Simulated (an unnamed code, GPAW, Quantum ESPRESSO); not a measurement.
# Monolayer ZrCl: surface electronic structure, part 3 of 6

Wanted: the bands by layer, the work function or ionisation potential, and valence spectra of monolayer ZrCl.

unnamed code, Quantum ESPRESSO 7.5 and GPAW 26.7.0; DFT, LDA, plane-wave PAW, default files, scalar-relativistic (the session's first sound run).

So far, work function, upper face (eV): step 3 (relaxation) 4.61.

## (4) Bands by layer (continued)

Regions along c: top from 12.0 to 17.5 Å, middle from 9.1 to 12.0 Å. The top region's edge passes close to a layer, so the weights are only a guide.

States with weight above 0.08 nearest the zero at K of the zone, within the window kept, -6.9 to 3.1 eV (levels that the program groups as degenerate share a row):

| E (eV) | weight, total | weight, top | weight, middle |
| --- | --- | --- | --- |
| -6.32 | 1.00 | 0.47 | 0.06 |
| -6.24 | 1.00 | 0.48 | 0.04 |
| -5.88 | 2.00 | 0.96 | 0.08 |
| -5.25 | 2.00 | 0.91 | 0.17 |
| -1.37 | 1.00 | 0.09 | 0.80 |
| -0.67 | 2.00 | 0.24 | 1.50 |
| 0.98 | 1.00 | 0.20 | 0.58 |
| 1.10 | 1.00 | 0.25 | 0.49 |

States with weight above 0.08 nearest the zero at Γ of the zone, within the window kept, -6.9 to 3.1 eV (levels that the program groups as degenerate share a row):

| E (eV) | weight, total | weight, top | weight, middle |
| --- | --- | --- | --- |
| -6.43 | 1.00 | 0.38 | 0.23 |
| -6.13 | 1.00 | 0.43 | 0.14 |
| -4.00 | 2.00 | 0.93 | 0.13 |
| -3.95 | 2.00 | 0.95 | 0.10 |
| -2.19 | 1.00 | 0.16 | 0.67 |
| -1.40 | 1.00 | 0.20 | 0.59 |
| 0.68 | 2.00 | 0.33 | 1.29 |
| 0.80 | 1.00 | 0.22 | 0.56 |
| 1.08 | 2.00 | 0.31 | 1.33 |
| 2.93 | 2.00 | 0.47 | 1.03 |

States with weight above 0.08 nearest the zero at M of the zone, within the window kept, -6.9 to 3.1 eV (levels that the program groups as degenerate share a row):

| E (eV) | weight, total | weight, top | weight, middle |
| --- | --- | --- | --- |
| -6.78 | 1.00 | 0.48 | 0.03 |
| -5.47 | 1.00 | 0.43 | 0.13 |
| -5.36 | 1.00 | 0.45 | 0.10 |
| -4.62 | 1.00 | 0.47 | 0.05 |
| -4.54 | 1.00 | 0.48 | 0.04 |
| -1.69 | 1.00 | 0.19 | 0.60 |
| -1.24 | 1.00 | 0.18 | 0.62 |
| -1.12 | 1.00 | 0.10 | 0.79 |
| 0.80 | 1.00 | 0.19 | 0.62 |
| 1.60 | 1.00 | 0.19 | 0.60 |

The largest force component on a free atom is 0.080 eV/Å. The relaxation held a dispersion term that this run leaves out, so the two needn't agree; the term doesn't enter the levels. At the Fermi level the DOS is 2.36 states/eV a cell, and on the broadened curves Zr 4d holds 89 % of the total there.

## (5) Quantum ESPRESSO: self-consistent run

This step: DFT, LDA, plane waves, ultrasoft GBRV pseudopotentials, scalar-relativistic (Quantum ESPRESSO 7.5).

The main run's cell is run in Quantum ESPRESSO, with other potentials, to see which digits hang on the program.

File scf.in:

```
&control
  calculation = 'scf'
  prefix = 'pes'
  outdir = './tmp'
  pseudo_dir = './pp'
  tprnfor = .true.
/
&system
  ibrav = 0
  nat = 4
  ntyp = 2
  ecutwfc = 40.0
  ecutrho = 200.0
  occupations = 'smearing'
  nbnd = 27
  smearing = 'fd'
  degauss = 0.00367
/
&electrons
  conv_thr = 4e-09
  mixing_beta = 0.3
  electron_maxstep = 120
  mixing_mode = 'local-TF'
/
ATOMIC_SPECIES
Cl 35.4500 cl_lda_v1.4.uspp.F.UPF
Zr 91.2240 zr_lda_v1.uspp.F.UPF
CELL_PARAMETERS angstrom
 3.347211049 -0.000000000 0.000000000
 -1.673605524 2.898769800 0.000000000
 0.000000000 0.000000000 21.105467324
ATOMIC_POSITIONS crystal
Cl 0.333333333 0.666666667 0.639838093
Zr 0.666666667 0.333333333 0.557903362
Zr 0.333333333 0.666666667 0.442096638
Cl 0.666666667 0.333333333 0.360161907
K_POINTS automatic
12 12 1 0 0 0
```

On the command line:

```sh
> OMP_NUM_THREADS=1 mpirun -n 8 pw.x -nk 8 -in scf.in > scf.out
```

Numbers of over 12 decimals in the logs are rounded to 6 here.

Log:

```text
Program PWSCF v.7.5 starts

     This program is part of the open-source Quantum ESPRESSO suite
     for quantum simulation of materials; please cite
         "P. Giannozzi et al., J. Phys.:Condens. Matter 21 395502 (2009);
         "P. Giannozzi et al., J. Phys.:Condens. Matter 29 465901 (2017);
         "P. Giannozzi et al., J. Chem. Phys. 152 154105 (2020);
          URL
     in publications or presentations arising from this work. More details at

     Parallel version (MPI & OpenMP), running on       8 processor cores
     Number of MPI processes:                 8
     Threads/MPI process:                     1

     MPI processes distributed on     1 nodes
     166955 MiB available memory on the printing compute node when the environment starts

     Current dimensions of program PWSCF are:
     Max number of different atomic species (ntypx) = 10
     Max number of k-points (npk) =  40000
     Max angular momentum in pseudopotentials (lmaxx) =  4
     Message from routine setup:
     using ibrav=0 with symmetry is DISCOURAGED, use correct ibrav instead

     K-points division:     npool     =       8
     Subspace diagonalization in iterative solution of the eigenvalue problem:
     a serial algorithm will be used

     G-vector sticks info
     --------------------
     sticks:   dense  smooth     PW     G-vecs:    dense   smooth      PW
     Sum         559     439    139                66089    47195    7835

     Using Slab Decomposition

     bravais-lattice index     =            0
     lattice parameter (alat)  =       6.3253  a.u.
     unit-cell volume          =    1381.9375 (a.u.)^3
     number of atoms/cell      =            4
     number of atomic types    =            2
     number of electrons       =        38.00
     number of Kohn-Sham states=           27
     kinetic-energy cutoff     =      40.0000  Ry
     charge density cutoff     =     200.0000  Ry
     scf convergence threshold =      4.0E-09
     mixing beta               =       0.3000
     number of iterations used =            8  local-TF  mixing
     Exchange-correlation= SLA  PZ   NOGX NOGC
                           (   1   1   0   0   0   0   0)

     celldm(1)=   6.325312  celldm(2)=   0.000000  celldm(3)=   0.000000
     celldm(4)=   0.000000  celldm(5)=   0.000000  celldm(6)=   0.000000

     crystal axes: (cart. coord. in units of alat)
               a(1) = (   1.000000  -0.000000   0.000000 )
               a(2) = (  -0.500000   0.866025   0.000000 )
               a(3) = (   0.000000   0.000000   6.305389 )

     reciprocal axes: (cart. coord. in units 2 pi/alat)
               b(1) = (  1.000000  0.577350 -0.000000 )
               b(2) = (  0.000000  1.154701 -0.000000 )
               b(3) = ( -0.000000 -0.000000  0.158595 )

     PseudoPot. # 1 for Cl read from file:
     ./pp/cl_lda_v1.4.uspp.F.UPF
     Pseudo is Ultrasoft + core correction, Zval =  7.0
     Generated by new atomic code, or converted to UPF format
     Using radial grid of  909 points,  6 beta functions with:
                l(1) =   0
                l(2) =   0
                l(3) =   1
                l(4) =   1
                l(5) =   2
                l(6) =   2
     Q(r) pseudized with  8 coefficients,  rinner =    1.300   1.300   1.300
                                                       1.300   1.300

     PseudoPot. # 2 for Zr read from file:
     ./pp/zr_lda_v1.uspp.F.UPF
     Pseudo is Ultrasoft + core correction, Zval = 12.0
     Generated by new atomic code, or converted to UPF format
     Using radial grid of  887 points,  6 beta functions with:
                l(1) =   0
                l(2) =   0
                l(3) =   1
                l(4) =   1
                l(5) =   2
                l(6) =   2
     Q(r) pseudized with  6 coefficients,  rinner =    1.200   1.200   1.200
                                                       1.200   1.200

     atomic species   valence    mass     pseudopotential
     Cl                7.00    35.45000     Cl( 1.00)
     Zr               12.00    91.22400     Zr( 1.00)

     12 Sym. Ops., with inversion, found

   Cartesian axes

     site n.     atom                  positions (alat units)
         1        Cl     tau(   1) = (  -0.0000000   0.5773503   4.0344280  )
         2        Zr     tau(   2) = (   0.5000000   0.2886751   3.5177977  )
         3        Zr     tau(   3) = (  -0.0000000   0.5773503   2.7875912  )
         4        Cl     tau(   4) = (   0.5000000   0.2886751   2.2709609  )

     number of k points=    19  Fermi-Dirac smearing, width (Ry)=  0.0037
                       cart. coord. in units 2pi/alat
        k(    1) = (   0.0000000   0.0000000   0.0000000), wk =   0.0138889
        k(    2) = (   0.0000000   0.0962250   0.0000000), wk =   0.0833333
        k(    3) = (   0.0000000   0.1924501   0.0000000), wk =   0.0833333
        k(    4) = (   0.0000000   0.2886751   0.0000000), wk =   0.0833333
        k(    5) = (   0.0000000   0.3849002   0.0000000), wk =   0.0833333
        k(    6) = (   0.0000000   0.4811252   0.0000000), wk =   0.0833333
        k(    7) = (   0.0000000  -0.5773503   0.0000000), wk =   0.0416667
        k(    8) = (   0.0833333   0.1443376   0.0000000), wk =   0.0833333
        k(    9) = (   0.0833333   0.2405626   0.0000000), wk =   0.1666667
        k(   10) = (   0.0833333   0.3367877   0.0000000), wk =   0.1666667
        k(   11) = (   0.0833333   0.4330127   0.0000000), wk =   0.1666667
        k(   12) = (   0.0833333   0.5292377   0.0000000), wk =   0.1666667
        k(   13) = (   0.1666667   0.2886751   0.0000000), wk =   0.0833333
        k(   14) = (   0.1666667   0.3849002   0.0000000), wk =   0.1666667
        k(   15) = (   0.1666667   0.4811252   0.0000000), wk =   0.1666667
        k(   16) = (   0.1666667   0.5773503   0.0000000), wk =   0.0833333
        k(   17) = (   0.2500000   0.4330127   0.0000000), wk =   0.0833333
        k(   18) = (   0.2500000   0.5292377   0.0000000), wk =   0.1666667
        k(   19) = (   0.3333333   0.5773503   0.0000000), wk =   0.0277778

     Dense  grid:    66089 G-vectors     FFT dimensions: (  30,  30, 180)

     Smooth grid:    47195 G-vectors     FFT dimensions: (  25,  25, 162)

     Initial potential from superposition of free atoms

     starting charge      37.9964, renormalised to      38.0000

     negative rho (up, down):  1.431E-01 0.000E+00
     Starting wfcs are   34 randomized atomic wfcs

[...]
total energy              =    -265.54780191 Ry
     estimated scf accuracy    <       0.00033885 Ry

     iteration # 10     ecut=    40.00 Ry     beta= 0.30
     Davidson diagonalization with overlap
     ethr =  8.92E-07,  avg # of iterations =  2.0

     negative rho (up, down):  1.457E-01 0.000E+00

     total energy              =    -265.54784905 Ry
     estimated scf accuracy    <       0.00012560 Ry

     iteration # 11     ecut=    40.00 Ry     beta= 0.30
     Davidson diagonalization with overlap
     ethr =  3.31E-07,  avg # of iterations =  1.6

     negative rho (up, down):  1.456E-01 0.000E+00

     total energy              =    -265.54785778 Ry
     estimated scf accuracy    <       0.00000892 Ry

     iteration # 12     ecut=    40.00 Ry     beta= 0.30
     Davidson diagonalization with overlap
     ethr =  2.35E-08,  avg # of iterations =  2.0

     negative rho (up, down):  1.451E-01 0.000E+00

     total energy              =    -265.54785772 Ry
     estimated scf accuracy    <       0.00000292 Ry

     iteration # 13     ecut=    40.00 Ry     beta= 0.30
     Davidson diagonalization with overlap
     ethr =  7.67E-09,  avg # of iterations =  2.0

     negative rho (up, down):  1.451E-01 0.000E+00

     total energy              =    -265.54785818 Ry
     estimated scf accuracy    <       0.00000007 Ry

     iteration # 14     ecut=    40.00 Ry     beta= 0.30
     Davidson diagonalization with overlap
     ethr =  1.93E-10,  avg # of iterations =  4.6

     negative rho (up, down):  1.451E-01 0.000E+00

     total energy              =    -265.54785826 Ry
     estimated scf accuracy    <       0.00000003 Ry

     iteration # 15     ecut=    40.00 Ry     beta= 0.30
     Davidson diagonalization with overlap
     ethr =  8.37E-11,  avg # of iterations =  1.1

     negative rho (up, down):  1.451E-01 0.000E+00

     total energy              =    -265.54785826 Ry
     estimated scf accuracy    <       0.00000001 Ry

     iteration # 16     ecut=    40.00 Ry     beta= 0.30
     Davidson diagonalization with overlap
     ethr =  3.63E-11,  avg # of iterations =  2.0

     negative rho (up, down):  1.451E-01 0.000E+00

     End of self-consistent calculation

          k = 0.0000 0.0000 0.0000 (  5925 PWs)   bands (ev):

   -47.1439 -47.0500 -25.5724 -25.0464 -24.9781 -24.9781 -24.8793 -24.8793
   -15.3916 -15.3465  -4.6596  -4.3652  -2.2320  -2.2320  -2.1768  -2.1768
    -0.4254   0.3715   2.4527   2.4527   2.5739   2.8535   2.8535   4.7037
     4.7037   4.9898   4.9898

          k = 0.0000 0.0962 0.0000 (  5915 PWs)   bands (ev):

   -47.1387 -47.0475 -25.5581 -25.0942 -24.9892 -24.9676 -24.9170 -24.8850
   -15.3506 -15.3112  -4.5620  -4.3017  -2.5466  -2.4235  -2.2676  -2.2208
    -0.3196   0.4454   2.2529   2.3412   2.4938   2.9971   3.0191   4.5806
     4.7331   4.8581   5.1011

          k = 0.0000 0.1925 0.0000 (  5959 PWs)   bands (ev):

   -47.1239 -47.0410 -25.5193 -25.2012 -25.0219 -25.0187 -24.9573 -24.9012
   -15.2381 -15.2128  -4.3103  -4.1498  -3.2178  -3.0173  -2.3664  -2.3436
    -0.1960   0.6262   1.8446   1.9333   2.6654   3.3220   3.3903   4.4805
     4.8265   4.9325   5.3679

          k = 0.0000 0.2887 0.0000 (  5937 PWs)   bands (ev):

   -47.1030 -47.0328 -25.4729 -25.3348 -25.1433 -25.0576 -24.9646 -24.9244
   -15.0826 -15.0734  -4.0955  -4.0362  -3.8845  -3.6303  -2.5134  -2.5032
    -0.1154   0.6707   1.4377   1.7804   2.9513   3.8007   3.9970   4.5541
     5.0246   5.2227   5.6627

          k = 0.0000 0.3849 0.0000 (  5913 PWs)   bands (ev):

   -47.0804 -47.0262 -25.4748 -25.4500 -25.2152 -25.0953 -24.9845 -24.9483
   -14.9282 -14.9231  -4.5937  -4.4540  -3.7735  -3.7125  -2.6814  -2.6399
     0.0572   0.4114   1.0816   2.1173   3.2098   4.5536   4.7520   4.7934
     5.4057   5.5034   5.8938

          k = 0.0000 0.4811 0.0000 (  5893 PWs)   bands (ev):

   -47.0619 -47.0233 -25.5608 -25.4978 -25.2007 -25.1223 -25.0138 -24.9661
[...]
5.7152   5.8440   6.0790

          k = 0.0000-0.5774 0.0000 (  5894 PWs)   bands (ev):

[...]
5.8834   6.2652   6.5012

          k = 0.0833 0.1443 0.0000 (  5937 PWs)   bands (ev):

[...]
4.7755   4.9024   5.2706

          k = 0.0833 0.2406 0.0000 (  5928 PWs)   bands (ev):

[...]
4.9118   5.1936   5.5203

          k = 0.0833 0.3368 0.0000 (  5925 PWs)   bands (ev):

[...]
5.3089   5.5337   5.7727

          k = 0.0833 0.4330 0.0000 (  5900 PWs)   bands (ev):

[...]
5.7528   5.8660   6.1324

          k = 0.0833 0.5292 0.0000 (  5893 PWs)   bands (ev):

[...]
5.8087   6.0464   6.7703

          k = 0.1667 0.2887 0.0000 (  5919 PWs)   bands (ev):

[...]
5.2712   5.6465   5.6790

          k = 0.1667 0.3849 0.0000 (  5896 PWs)   bands (ev):

[...]
5.7750   5.8706   6.3608

          k = 0.1667 0.4811 0.0000 (  5886 PWs)   bands (ev):

[...]
5.8876   6.1691   7.2106

          k = 0.1667 0.5774 0.0000 (  5888 PWs)   bands (ev):

[...]
5.8228   5.8825   7.5402

          k = 0.2500 0.4330 0.0000 (  5888 PWs)   bands (ev):

[...]
-14.7698 -14.7624  -4.6339  -4.5996  -3.6603  -3.6057  -3.5346  -3.4280
     0.3288   0.9520   1.0522   2.2591   2.8371   4.5685   4.6791   5.5327
     5.9507   6.2092   7.4463

          k = 0.2500 0.5292 0.0000 (  5860 PWs)   bands (ev):

   -47.0413 -47.0252 -25.4909 -25.4615 -25.3242 -25.1570 -25.0885 -25.0231
   -14.7088 -14.7031  -4.6746  -4.6516  -3.8643  -3.7949  -3.5082  -3.4958
     0.4083   0.9452   1.0683   2.6083   2.8967   4.9747   5.0401   5.3951
     5.7545   5.8234   8.0186

          k = 0.3333 0.5774 0.0000 (  5838 PWs)   bands (ev):

   -47.0313 -47.0313 -25.4483 -25.4483 -25.3864 -25.1847 -25.0579 -25.0579
   -14.6835 -14.6835  -4.5522  -4.4679  -4.1141  -4.1141  -3.4819  -3.4819
     0.4004   1.1009   1.1009   2.7545   2.8729   5.1672   5.1672   5.2945
     5.4908   5.4908   8.4369

     the Fermi energy is     1.7724 ev

!    total energy              =    -265.54785826 Ry
     estimated scf accuracy    <          4.1E-10 Ry
     smearing contrib. (-TS)   =      -0.00149077 Ry
     internal energy E=F+TS    =    -265.54636749 Ry

     The total energy is F=E-TS. E is the sum of the following terms:
     one-electron contribution =   -1537.36278188 Ry
     hartree contribution      =     771.16698704 Ry
     xc contribution           =     -54.29001733 Ry
     ewald contribution        =     554.93944468 Ry

     convergence has been achieved in  16 iterations

     negative rho (up, down):  1.451E-01 0.000E+00

     Forces acting on atoms (cartesian axes, Ry/au):

     atom    1 type  1   force =     0.00000000    0.00000000    0.00328568
     atom    2 type  2   force =     0.00000000    0.00000000    0.00265568
     atom    3 type  2   force =     0.00000000    0.00000000   -0.00265568
     atom    4 type  1   force =     0.00000000   -0.00000000   -0.00328568

     Total force =     0.005975     Total SCF correction =     0.000095

     XML data file, charge density, pseudopotentials, collected wavefunctions

     Called by init_run:

     Called by electrons:

     Called by c_bands:

     Called by *egterg:

     Called by h_psi:

     General routines

     Parallel routines

=------------------------------------------------------------------------------=
   JOB DONE.
=------------------------------------------------------------------------------=
```

This step gave:

```yaml
free_energy: -3612.9627 eV
fermi_energy: 1.772 eV
```

## (6) Quantum ESPRESSO: planar potential

pp.x writes the bare plus Hartree potential and average.x takes its planar mean, whose flat part in the vacuum is the vacuum level.

File pp.in:

```
&inputpp
  prefix = 'pes'
  outdir = './tmp'
  filplot = 'v.dat'
  plot_num = 11
/
```

File average.in:

```
1
v.dat
1.0
400
3
3.779
```

On the command line:

```sh
> OMP_NUM_THREADS=1 pp.x -in pp.in > pp.out
> OMP_NUM_THREADS=1 average.x < average.in > average.out
```

Log:

```text
[banner, memory and clock lines left out]
Program POST-PROC v.7.5 starts

          URL

     ./tmp/pes.save/

     IMPORTANT: XC functional enforced from input :
     Exchange-correlation= PZ
                           (   1   1   0   0   0   0   0)
     Any further DFT definition will be discarded
     Please, verify this is what you really want

     G-vector sticks info

     negative rho (up, down):  1.451E-01 0.000E+00

     Calling punch_plot, plot_num =  11
     Writing data to file  v.dat
     Message from routine chdens:
     namelist plot not found or invalid, exiting
```

Numbers from this step:

```yaml
work_function_upper_face: 4.607 eV
work_function_lower_face: 4.607 eV
```

From the Fermi level. Table of planar mean, electrostatic potential by z:

z (Å), planar mean, electrostatic potential (eV) and a bar from the least value:
```
      0.0        4.6 ##############################
      0.5        4.6 ##############################
      1.0        4.6 ##############################
      1.5        4.6 ##############################
      2.0        4.6 ##############################
      2.5        4.6 ##############################
      3.0        4.6 ##############################
      3.5        4.6 ##############################
      4.0        4.6 ##############################
      4.5        4.6 ##############################
      5.0        4.6 ##############################
      5.5        4.6 ##############################
      6.0        4.4 ##############################
      6.5        3.5 #############################
      7.0       -1.5 #######################
      7.5      -14.3 #########
      8.0       -8.7 ###############
      8.5       -5.2 ###################
      9.0      -18.8 ####
      9.5      -22.6 
     10.0       -6.5 ##################
     10.5       -0.1 #########################
     11.0       -3.9 #####################
     11.5      -19.8 ###
     12.0      -21.8 #
     12.5       -6.9 #################
     13.0       -6.5 ##################
     13.5      -15.1 ########
     14.0       -3.9 #####################
     14.5        3.0 ############################
     15.0        4.3 ##############################
     15.5        4.6 ##############################
     16.0        4.6 ##############################
     16.5        4.6 ##############################
     17.0        4.6 ##############################
     17.5        4.6 ##############################
     18.0        4.6 ##############################
     18.5        4.6 ##############################
     19.0        4.6 ##############################
     19.5        4.6 ##############################
     20.0        4.6 ##############################
     20.5        4.6 ##############################
     21.0        4.6 ##############################
```

(Part 3 of 6 ends here.)

[Logs are printed without paths, hosts, clocks, repeated set-up lines and the standing remarks that a program may print on its own settings, such as how far it seeks lower states.]

[Hosts, paths, dates, database ids (printed as entryN), source tags and the programs' standing remarks are cut or masked in the printed files.]

[Maps of the electrostatic potential energy from the unnamed code leave out the sawtooth potential of an applied field or a dipole correction, so their vacuum need not be flat; work functions include it.]
